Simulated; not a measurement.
## Bands by layer and vacuum level of monolayer SnO

Aim: the bands that angle-resolved photoemission would see on monolayer SnO, and the vacuum level. Spin–orbit coupling is left out of the bands unless a step names it.

Program: an electronic-structure code. Level of theory: DFT, PBEsol, plane-wave PAW, default files, scalar-relativistic. Results are calculated unless marked as measured.

This is a report of a sequence of runs, with most program output left out.

### 1. Set-up

The cell holds 4 atoms: 2 Sn and 2 O. Cell: a = 3.799 Å, b = 3.799 Å, c = 17.736 Å, α = 90.0°, β = 90.0°, γ = 82.3°. It derives from SnO. How the cell was made: sheets cut from a layered crystal; 1 sheet; fields of 0 to 0.4 V/Å follow. Regions: L1, 1 atom (1 Sn); L2, 2 atoms (2 O); L3, 1 atom (1 Sn). Vacuum lies along c.

### 2. Relaxation

Levels and vacuum steps follow bond lengths, so the atoms are relaxed first. A dispersion term is on.

Contents of input.yaml:

```yaml
crystal:
  lattice:
    - [3.798631332, 0.0, 0.0]
    - [0.507972433, 3.764513781, 0.0]
    - [0.0, 0.0, 17.73552]
  atoms:
    - { symbol: Sn, position: [0.0, 0.0, 0.577119814] }
    - { symbol: O, position: [0.93, 0.57, 0.501880971] }
    - { symbol: O, position: [0.57, 0.93, 0.501880971] }
    - { symbol: Sn, position: [0.559, 0.559, 0.422880186] }
kpoints:
  mp_grid: { grid: [6, 6, 1] }
scf:
  occupations: { method: fermi_dirac, width: 0.02 }
  n_extra_bands: 8
hamiltonian:
  xc: pbesol
  pseudopotentials: { kind: paw }
  dispersion: d3bj
output:
  forces: true
  write_potential: true
  volumetric_format: []
relax:
  f_tol: 0.03
  max_steps: 45
```

The run is started by

```
> dft run input.yaml --threads 4 --pin off --max-ram 11264MiB --backend cpu --events-out ev --progress --plain --runs-dir out
```

It took 7.7 s on 4 threads of Arm Neoverse V2, shared host; peak memory 0.51 GiB; 28 s of CPU time.

Step by step:

```csv
step,energy less that of the first step (eV),largest force component (eV/Å)
1,0.0000,7.0147
2,-2.8122,2.8375
3,-3.4425,0.7823
4,-3.5092,0.0155
5,-3.5092,0.0157
```

Forces are held to the 2 operations that the run works with; a distortion that breaks them can't arise in this run.

The atoms that moved most (Å):

```csv
atom,dx,dy,dz,length
O2,0.292,-0.210,-0.017,0.360
O3,-0.169,0.318,-0.017,0.360
Sn4,-0.188,-0.165,0.214,0.329
Sn1,0.065,0.056,-0.180,0.200
```

Final coordinates:

```xyz
4
Lattice="3.7986 0.0000 0.0000 0.5080 3.7645 0.0000 0.0000 0.0000 17.7355" Properties=species:S:1:pos:R:3
Sn    0.0646    0.0565   10.0550
O     4.1146    1.9361    8.8842
O     2.4689    3.8187    8.8842
Sn    2.2192    1.9399    7.7144
```

This step gave:

```yaml
free_energy: -13021.2220 eV
fermi_energy: -0.2142 eV
symmetry_operations: 2
gap_on_the_k_mesh: 2.538 eV
ionisation_potential_upper_face: 5.408 eV
upper_vacuum_level_less_the_lowest_empty_level_kohn_sham_affinity: 2.869 eV
ionisation_potential_lower_face: 5.408 eV
```

The relaxation ends 877 meV an atom lower, with a largest force component of 0.016 eV/Å.

### 3. Bands by layer

The main run: bands along the zone's path, the projected DOS and the planar potential.

Contents of input.yaml:

```yaml
crystal:
  lattice:
    - [3.7986313322, 0.0, 0.0]
    - [0.507972433, 3.7645137808, 0.0]
    - [0.0, 0.0, 17.73552]
  atoms:
    - { symbol: Sn, position: [0.0150038025, 0.0150038025, 0.5669429383] }
    - { symbol: O, position: [1.0144012106, 0.5142943021, 0.5009255101] }
    - { symbol: O, position: [0.5142943021, 1.0144012106, 0.5009255101] }
    - { symbol: Sn, position: [0.5153006847, 0.5153006847, 0.4349679835] }
kpoints:
  mp_grid: { grid: [8, 8, 1] }
scf:
  occupations: { method: fermi_dirac, width: 0.02 }
  n_extra_bands: 8
hamiltonian:
  xc: pbesol
  pseudopotentials: { kind: paw }
output:
  forces: true
  write_potential: true
  volumetric_format: []
  dos:
    projected: true
    de: 0.05
    e_range: [-30, 12]
    method: { smearing: { sigma: 0.12, scheme: gaussian } }
  eigenstates:
    kpoints:
      - [0.5, 0.0, 0.0]
      - [0.45833333, 0.0, 0.0]
      - [0.41666667, 0.0, 0.0]
      - [0.375, 0.0, 0.0]
      - [0.33333333, 0.0, 0.0]
      - [0.29166667, 0.0, 0.0]
      # [... 38 more points ...]
      - [0.05555556, -0.05555556, 0.0]
      - [0.02777778, -0.02777778, 0.0]
    e_range: [-8.0, 6.0]
    unfold:
      supercell_matrix: [[1, 0, 0], [0, 1, 0], [0, 0, 1]]
      layers:
        axis: 3
        edges: [0.209432, 0.451457, 0.467125, 0.534786, 0.549613, 0.792479]
```

Elapsed: 9.8 s, on 4 threads; peak memory 0.61 GiB; 38 s of CPU time.

This step gave:

* free energy: -13020.7798 eV
* Fermi energy: -0.1628 eV
* gap on the k-mesh: 2.579 eV
* zero of energy: valence-band maximum
* share of occupied states in no projected shell: 0.0032 of the occupied states in the window
* ionisation potential, upper face: 5.365 eV
* upper vacuum level less the lowest empty level (Kohn–Sham affinity): 2.870 eV
* ionisation potential, lower face: 5.365 eV
* gap on the path: 2.495 eV

A(k,E), total over k along the path and E. Zero: valence-band maximum.

Values in eV⁻¹, 12 rows by 16 columns, each cell a mean:
```
1.46 1.55 2.74 2.17 2.08 2.52 2.33 1.65 1.09 1.39 0.71 0.93 1.38 2.94 2.66 2.01
0.44 1.28 1.02 1.57 1.61 1.55 2.27 1.65 1.18 1.17 1.40 1.45 2.07 1.38 0.96 1.66
0.58 1.43 1.97 0.84 0.60 1.45 1.17 1.22 0.95 0.51 0.50 0.89 0.63 1.38 1.72 0.60
1.16 0.43 0.24 1.02 1.23 0.35 0.14 0.28 0.86 1.29 1.30 0.89 0.81 0.51 0.48 1.24
0.12 0.10 0.10 0.13 0.14 0.11 0.09 0.10 0.12 0.14 0.14 0.17 0.16 0.11 0.11 0.14
0.18 0.29 0.35 0.33 0.33 0.32 0.27 0.21 0.22 0.25 0.24 0.32 0.48 0.48 0.38 0.33
1.39 0.87 0.87 1.24 1.32 1.35 1.44 1.66 2.03 1.85 1.78 1.00 0.57 0.53 0.76 1.26
0.33 0.79 0.84 0.67 0.64 0.49 0.81 0.85 0.97 1.35 1.42 2.02 1.50 1.18 1.03 0.72
0.82 1.31 1.49 1.35 1.31 1.40 1.03 1.04 0.49 0.24 0.23 0.31 1.05 1.15 1.39 1.30
2.23 1.09 0.52 0.91 0.92 0.61 0.90 0.75 0.89 1.05 1.13 1.04 0.93 1.32 1.05 0.95
0.54 1.46 2.04 1.60 1.56 1.77 0.78 0.75 0.75 0.61 0.56 0.69 1.10 1.37 1.50 1.54
1.18 0.47 0.18 0.20 0.22 0.34 0.92 0.15 0.07 0.06 0.06 0.37 0.62 0.26 0.20 0.21
```
Columns: k along the path (Å⁻¹) from 0 to 3.19 (not evenly spaced); rows upwards: E (eV) from -6.42 to 6.37.

A(k,E), top over k along the path and E. Zero: valence-band maximum.

Ten even steps from '0' (0.01 eV⁻¹) to '9' (1.16 eV⁻¹), each cell a mean:
```
212666443255433235521212489544
332256667977565444431244575556
013222444454754455566545621244
001333100026653111111256542310
013662000133344311111331136200
565213323310013565554211232332
210000121000000123334333200012
000000000000000000000110000000
000000000000000000000000000000
000000000000000000000000000000
000111000000000000000111111110
332222222222222123333321111222
431000000000013654332110000000
001110000000132112222332211000
000000000112210000000011110000
001121101121000000000000000000
111000000000111000000000110000
210001232100000111111111011333
111122111210000111112210022111
001221111121011100000012211111
011000000001100000000001000000
210000000000100000000000000000
```
Columns: k along the path (Å⁻¹) from 0 to 3.19 (not evenly spaced); rows upwards: E (eV) from -6.42 to 6.37.

A(k,E), middle over k along the path and E. Zero: valence-band maximum.

Ten even steps from '0' (0.02 eV⁻¹) to '9' (1.67 eV⁻¹), each cell a mean:
```
211111100012222100000211233100
542121111122232111100132121111
013200000011321111122113200000
001321000014321000000012331000
001353100143001000000000024200
221004544510000111110000011454
000000122100000000000000000023
000000000000000000000000000000
000000000000000000000000000000
000000000000000000000000000000
000011111111000000000011111111
222222333344566666652211111223
221124566555444543356210001256
002342111111121135666953334421
001233455432111542223597665555
135677666654225200000025335666
965311111111574211100013853211
995211212114411233343333353211
356776434662100233334431146433
013788888764233210000024645799
123111111235310000000013111111
630000000001300000000130000000
```
Columns: k along the path (Å⁻¹) from 0 to 3.19 (not evenly spaced); rows upwards: E (eV) from -6.42 to 6.37.

Peaks of A(k,E) at the labelled points: for each region the eleven nearest the zero at most, each over 6 % of that point's highest, and the highest may be left out; weight and spread sum the levels within three half widths or 0.3 eV, so near peaks share levels. Peaks of the spectral function, the first 40 of 95 rows:

```csv
point,weight on,E (eV),A (1/eV),weight near the peak,rms spread of levels (eV)
S,total,-6.28,3.224,2,0.001
S,total,-4,3.495,2,0.001
S,total,-3.38,3.491,2,0.001
S,total,-0.64,3.228,2,0.003
S,total,3.02,3.219,2,0.003
S,total,5.72,3.279,2,0.002
S,top,-6.28,0.578,0.36,0.001
S,top,-4.02,0.428,0.254,0.001
S,top,-3.38,0.216,0.107,0.001
S,top,-0.64,1.017,0.635,0.001
S,top,3,1.207,0.754,0.001
S,top,5.72,0.752,0.45,0.001
S,middle,-6.28,1.673,1.035,0.001
S,middle,-4,2.178,1.217,0.001
S,middle,-3.36,2.766,1.626,0.001
S,middle,-0.64,1.057,0.648,0.003
S,middle,3.02,0.654,0.401,0.003
S,middle,5.72,1.503,0.934,0.002
Γ,total,-5.04,2.243,2,0.143
Γ,total,-4.84,2.268,2,0.143
Γ,total,-3.9,1.793,1,0
Γ,total,-2.7,1.911,2,0.256
Γ,total,-2.2,1.905,2,0.256
Γ,total,-0.84,1.806,1,0
Γ,total,-0.18,1.782,1,0
Γ,total,5.26,4.459,3,0.073
Γ,total,5.94,2.237,3,0.456
Γ,top,-4.82,0.171,0.125,0.143
Γ,top,-3.9,0.647,0.398,0
Γ,top,-2.7,0.099,0.118,0.235
Γ,top,-2.2,0.156,0.118,0.235
Γ,top,-0.18,0.461,0.282,0
Γ,top,2.84,0.533,0.432,0.127
Γ,top,5.28,1.212,0.788,0.065
Γ,top,5.96,0.788,0.863,0.413
Γ,middle,-5.04,1.74,1.574,0.143
Γ,middle,-4.84,1.731,1.574,0.143
Γ,middle,-3.9,0.408,0.159,0
Γ,middle,-2.7,1.562,1.519,0.254
Γ,middle,-2.2,1.286,1.519,0.254
```

The DOS has structure finer than the step of the table below, so its rows give means over 1 eV, whole bins alone (the curve runs from -22.5 to 6.11 eV). Peaks (eV: height): total -20.2: 61.8; O 2p -4.8: 2.37, -4.5: 2.11, -4.0: 2.30, -2.4: 2.57; Sn 5s -7.1: 2.12, -6.3: 0.825, -5.6: 0.613, -0.2: 1.07; Sn 5p 3.1: 2.41, 4.1: 1.68, 5.4: 3.09, 5.8: 2.42; O 2s -20.6: 1.37, -17.4: 1.81, -16.9: 1.80, -16.5: 1.37.

DOS against E, zero at the valence-band maximum; means over each step; values in states/eV/cell:

```csv
E (eV),total,O 2p,Sn 5s,Sn 5p,O 2s,Sn 4d
-21,2.80,0.00222,0.00744,0.0402,0.307,2.45
-20,17.2,0.0623,0.00993,0.0236,0.111,17.0
-19,0.301,9.5e-4,0.0417,0.0434,0.192,0.0222
-18,1.16,0.00829,0.0838,0.173,0.741,0.148
-17,2.02,0.0101,0.0356,0.218,1.49,0.264
-16,0.521,0.00111,0.00107,0.0167,0.440,0.0600
-15,0,0,0,0,0,0
-14,0,0,0,0,0,0
-13,0,0,0,0,0,0
-12,0,0,0,0,0,0
-11,0,0,0,0,0,0
-10,0,0,0,0,0,0
-9,3.7e-4,1.9e-4,1.6e-4,2.4e-5,0,0
-8,0.503,0.257,0.215,0.0220,0.00581,0.00166
-7,1.97,0.960,0.931,0.0364,0.0336,0.00561
-6,0.815,0.378,0.363,0.00864,0.0589,0.00175
-5,2.29,1.49,0.267,0.435,0.0614,0.0140
-4,2.34,1.65,0.183,0.431,0.0471,0.0116
-3,1.98,1.64,0.0360,0.240,0.0257,0.0123
-2,1.83,1.40,0.147,0.230,0.0256,0.00912
-1,2.64,1.38,0.599,0.616,0.0142,0.00357
0,1.63,0.690,0.430,0.496,8.0e-4,0.00128
1,0,0,0,0,0,0
2,0.0407,0.00101,0.00186,0.0318,0.00386,0
3,2.40,0.248,0.116,1.67,0.193,0.00208
4,1.92,0.272,0.148,1.21,0.0982,0.00190
5,2.92,0.401,0.117,1.81,0.0508,0.00230
```

Simulated valence spectra by photon energy, shown to 13 eV, since a deeper line would dwarf them at some energies; the 100 % can be that line's tail at the edge; this run's widths, added to any smearing of the DOS itself: Gaussian 0.15 eV, Lorentzian 0.05 eV plus 0.03 an eV of depth. Table of intensity by binding energy, zero at the valence-band maximum; values in % of the maximum within 13 eV:

```csv
binding energy (eV),21.2 eV,100 eV,1486.7 eV,5414.7 eV
-1.0,0.916,1.09,2.41,1.18
-0.5,1.79,1.92,3.43,2.12
0.0,43.1,39.7,54.8,53.9
0.5,72.7,69.6,80.1,79.3
1.0,63.9,61.9,60.6,57.8
1.5,51.7,50.5,41.4,35.6
2.0,57.3,57.3,29.2,19.7
2.5,91.4,91.2,36.3,20.8
3.0,71.7,71.0,26.1,12.2
3.5,81.0,79.2,33.0,17.6
4.0,89.7,89.6,55.5,39.7
4.5,84.2,83.1,51.3,35.6
5.0,76.6,75.6,49.9,34.9
5.5,28.2,32.7,38.5,33.8
6.0,17.4,20.9,27.9,25.2
6.5,23.8,28.3,39.0,37.8
7.0,51.5,58.8,80.9,85.9
7.5,25.9,29.3,39.9,39.9
8.0,13.1,14.9,21.9,19.8
8.5,3.68,4.67,10.1,6.52
9.0,1.38,2.24,7.66,3.44
9.5,0.847,1.74,7.57,2.88
10.0,0.600,1.56,7.95,2.75
10.5,0.457,1.51,8.58,2.79
11.0,0.364,1.54,9.42,2.95
11.5,-,1.63,10.5,3.20
12.0,-,1.77,11.8,3.54
12.5,-,1.98,13.4,3.98
```

Maxima picked by a test of local sharpness, so broad peaks and shoulders can be missing; peaks within 0.45 eV of a curve's cut are left out. Valence peaks, by row, the first 40 of 46 rows:

```csv
photon energy (eV),binding energy (eV),height (% of the maximum within 13 eV),main shell,its share (%)
21.2,7.068,54.67,O 2p,98.6
21.2,6.268,26.19,O 2p,98.63
21.2,4.768,89.75,O 2p,93.08
21.2,4.018,91.01,O 2p,93.84
21.2,3.468,81.61,O 2p,95.15
21.2,2.768,84.26,O 2p,96.87
21.2,2.368,100,O 2p,97.26
21.2,1.318,63.35,O 2p,88.15
21.2,0.7179,86.96,O 2p,91.63
21.2,0.1679,78.28,O 2p,83.76
100,20.22,535.2,Sn 4d,97.59
100,17.02,65.55,O 2s,78.14
100,7.068,62.16,O 2p,86.21
100,6.268,31.73,O 2p,80.93
100,4.768,90.43,O 2p,91.85
100,4.068,91.22,O 2p,92.8
100,3.468,79.87,O 2p,96.66
100,2.768,83.62,O 2p,97.04
100,2.368,100,O 2p,96.69
100,1.318,61.17,O 2p,90.75
100,0.7179,84.42,O 2p,93.83
100,0.1679,72.2,O 2p,90.28
1487,20.22,5269,Sn 4d,99.55
1487,17.32,257.5,Sn 4d,57.83
1487,7.068,85.4,Sn 5s,78.74
1487,6.268,43.7,Sn 5s,67.06
1487,5.518,39.08,Sn 5s,56.46
1487,4.768,65.57,Sn 5s,32.38
1487,4.118,60.4,Sn 5s,32.89
1487,3.518,33.14,Sn 5p,36.47
1487,2.418,38.01,O 2p,30.18
1487,1.268,70.19,Sn 5s,50.93
1487,0.5679,82.41,Sn 5s,53.71
1487,0.1679,100,Sn 5s,51.86
5415,20.22,1433,Sn 4d,99.28
5415,17.32,87.35,Sn 4d,46.23
5415,7.068,91.14,Sn 5s,94.19
5415,6.268,41.96,Sn 5s,89.16
5415,5.518,34.55,Sn 5s,81.53
5415,4.768,49.05,Sn 5s,55.26
```

From the valence-band maximum. Table of planar mean, electrostatic potential by z:

```csv
z (Å),"planar mean, electrostatic potential (eV)"
0.0,5.36
0.5,5.36
1.0,5.37
1.5,5.37
2.0,5.37
2.5,5.37
3.0,5.37
3.5,5.37
4.0,5.36
4.5,5.36
5.0,5.33
5.5,5.22
6.0,4.83
6.5,3.49
7.0,-0.341
7.5,-0.175
8.0,-0.673
8.5,-5.72
9.0,-7.26
9.5,-3.06
10.0,0.241
10.5,-1.02
11.0,1.57
11.5,4.30
12.0,5.07
12.5,5.28
13.0,5.34
13.5,5.36
14.0,5.36
14.5,5.36
15.0,5.36
15.5,5.36
16.0,5.36
16.5,5.36
17.0,5.36
17.5,5.36
```

The intensity has structure finer than the step of the table below, so its rows give means over 1 eV, whole bins alone (the curve runs from -22.5 to 1.41 eV). Peaks (eV: height): O K -7.1: 53.7, -2.4: 99.9, -0.7: 81.4; O K, E along x -7.1: 51.9, -4.8: 86.1, -2.4: 114, -0.8: 91.5; O K, E along y -7.1: 52.5, -4.8: 84.4, -2.4: 103, -0.8: 113; O K, E along z -7.1: 56.9, -4.1: 134, -0.2: 137.

Shapes are the site's partial DOS without matrix elements, which overweights lines from ligand s bands. The intensity by emission energy less the core level's binding energy, zero at the valence-band maximum; means over each step; values in % of the unpolarised maximum:

```csv
emission energy less the core level's binding energy (eV),O K,"O K, E along x","O K, E along y","O K, E along z"
-21,0.866,0.944,0.925,0.729
-20,1.85,1.98,1.96,1.62
-19,0.493,0.560,0.563,0.356
-18,0.544,0.702,0.737,0.194
-17,0.555,0.710,0.778,0.179
-16,0.298,0.349,0.366,0.181
-15,0.237,0.255,0.254,0.203
-14,0.268,0.283,0.278,0.243
-13,0.331,0.350,0.341,0.303
-12,0.437,0.465,0.450,0.396
-11,0.625,0.675,0.647,0.551
-10,1.02,1.14,1.08,0.846
-9,2.54,3.19,2.83,1.61
-8,15.6,21.4,18.1,7.22
-7,42.6,43.8,44.1,40.0
-6,25.8,30.0,30.0,17.5
-5,70.2,69.1,69.9,71.7
-4,83.7,62.9,61.5,127
-3,84.4,79.7,74.3,99.1
-2,71.4,89.1,83.4,41.6
-1,67.8,79.7,96.3,27.5
0,37.8,20.4,22.9,70.1
```

Window up to 6.1 eV. Shell moments, by row:

```csv
element,shell,occupied states an atom,centre of occupied part (eV),rms width of occupied part (eV),centre up to the window's top (eV),rms width up to the window's top (eV)
Sn,5s,1.675,-5.022,4.201,-3.854,5.021
Sn,5p,1.515,-5.104,6.077,1.234,5.792
Sn,4d,9.994,-20.14,1.033,-20.13,1.133
O,2s,1.776,-16.68,3.716,-14.78,6.919
O,2p,4.969,-3.62,2.551,-2.746,3.511
```

Shapes are the site's partial DOS without matrix elements, which overweights lines from ligand s bands. Emission peaks, by row:

```csv
line,energy (eV),height (%)
O K,-7.068,54
O K,-4.718,89.28
O K,-4.068,90.06
O K,-3.468,83.78
O K,-2.368,100
O K,-1.318,60.16
O K,-0.7179,81.69
O K,-0.2179,63.92
"O K, E along x",-7.068,52.03
"O K, E along x",-6.318,33.89
"O K, E along x",-4.818,86.21
"O K, E along x",-4.018,69.05
"O K, E along x",-2.368,114.1
"O K, E along x",-1.318,76.21
"O K, E along x",-0.7679,92.02
"O K, E along y",-7.068,52.63
"O K, E along y",-4.818,84.72
"O K, E along y",-4.018,68.04
"O K, E along y",-3.168,70.36
"O K, E along y",-2.368,102.9
"O K, E along y",-1.318,90.27
"O K, E along y",-0.7679,113.6
"O K, E along z",-7.068,57.35
"O K, E along z",-4.068,133.8
"O K, E along z",-3.518,134.6
"O K, E along z",-2.868,100.3
"O K, E along z",-2.418,83.07
"O K, E along z",-0.1679,139
```

The spectra weight each projected shell by its atomic cross section (Dirac–Hartree–Slater) and angular factor, for unpolarised light with the analyser at 60° from the beam. Broadening, on top of any smearing of the DOS itself: a Gaussian of 0.15 eV and a Lorentzian of 0.05 eV plus 0.03 times the binding energy (full widths), Fermi edge at 300 K. Each atom is damped by exp[−depth/(λ cos θ)], θ = 0° from the normal, λ from the universal curve. Curves are cut 10 eV under the photon energy, above any shell that the free atom's threshold puts out of reach, or at the lower edge of the window: 11.2 eV at 21.2 eV, 22.5 eV at 100 eV, 22.5 eV at 1486.7 eV and 22.5 eV at 5414.7 eV. Dipole terms alone, which is rough above 3 keV; no background, satellites or final-state effects.

Share of each shell in the spectrum's area (%), by photon energy:

```csv
shell,21.2 eV,100 eV,1486.7 eV,5414.7 eV
Sn 5s,0.1,1.4,2.7,11.0
Sn 5p,6.1,0.4,1.4,4.0
Sn 4d,0.0,51.2,90.8,79.5
O 2s,0.0,11.8,4.3,5.3
O 2p,93.8,35.2,0.7,0.2
```

Cross sections used, in Mb an electron:

```csv
shell,21.2 eV,100 eV,1486.7 eV,5414.7 eV
Sn 5s,0.0091,0.032,6.1e-4,5.4e-5
Sn 5p,0.64,0.012,3.7e-4,2.2e-5
Sn 4d,-,0.20,0.0037,7.0e-5
O 2s,-,0.26,9.4e-4,2.4e-5
O 2p,2.7,0.29,6.3e-5,4.6e-7
```

[end of part 1 of 2]

[Logs are printed without paths, hosts, clocks, repeated set-up lines and the standing remarks that a program may print on its own settings, such as how far it seeks lower states.]

[Hosts, paths, dates, database ids (printed as entryN), source tags and the programs' standing remarks are cut or masked in the printed files.]

[Maps of the electrostatic potential energy from the program leave out the sawtooth potential of an applied field or a dipole correction, so their vacuum need not be flat; work functions include it.]
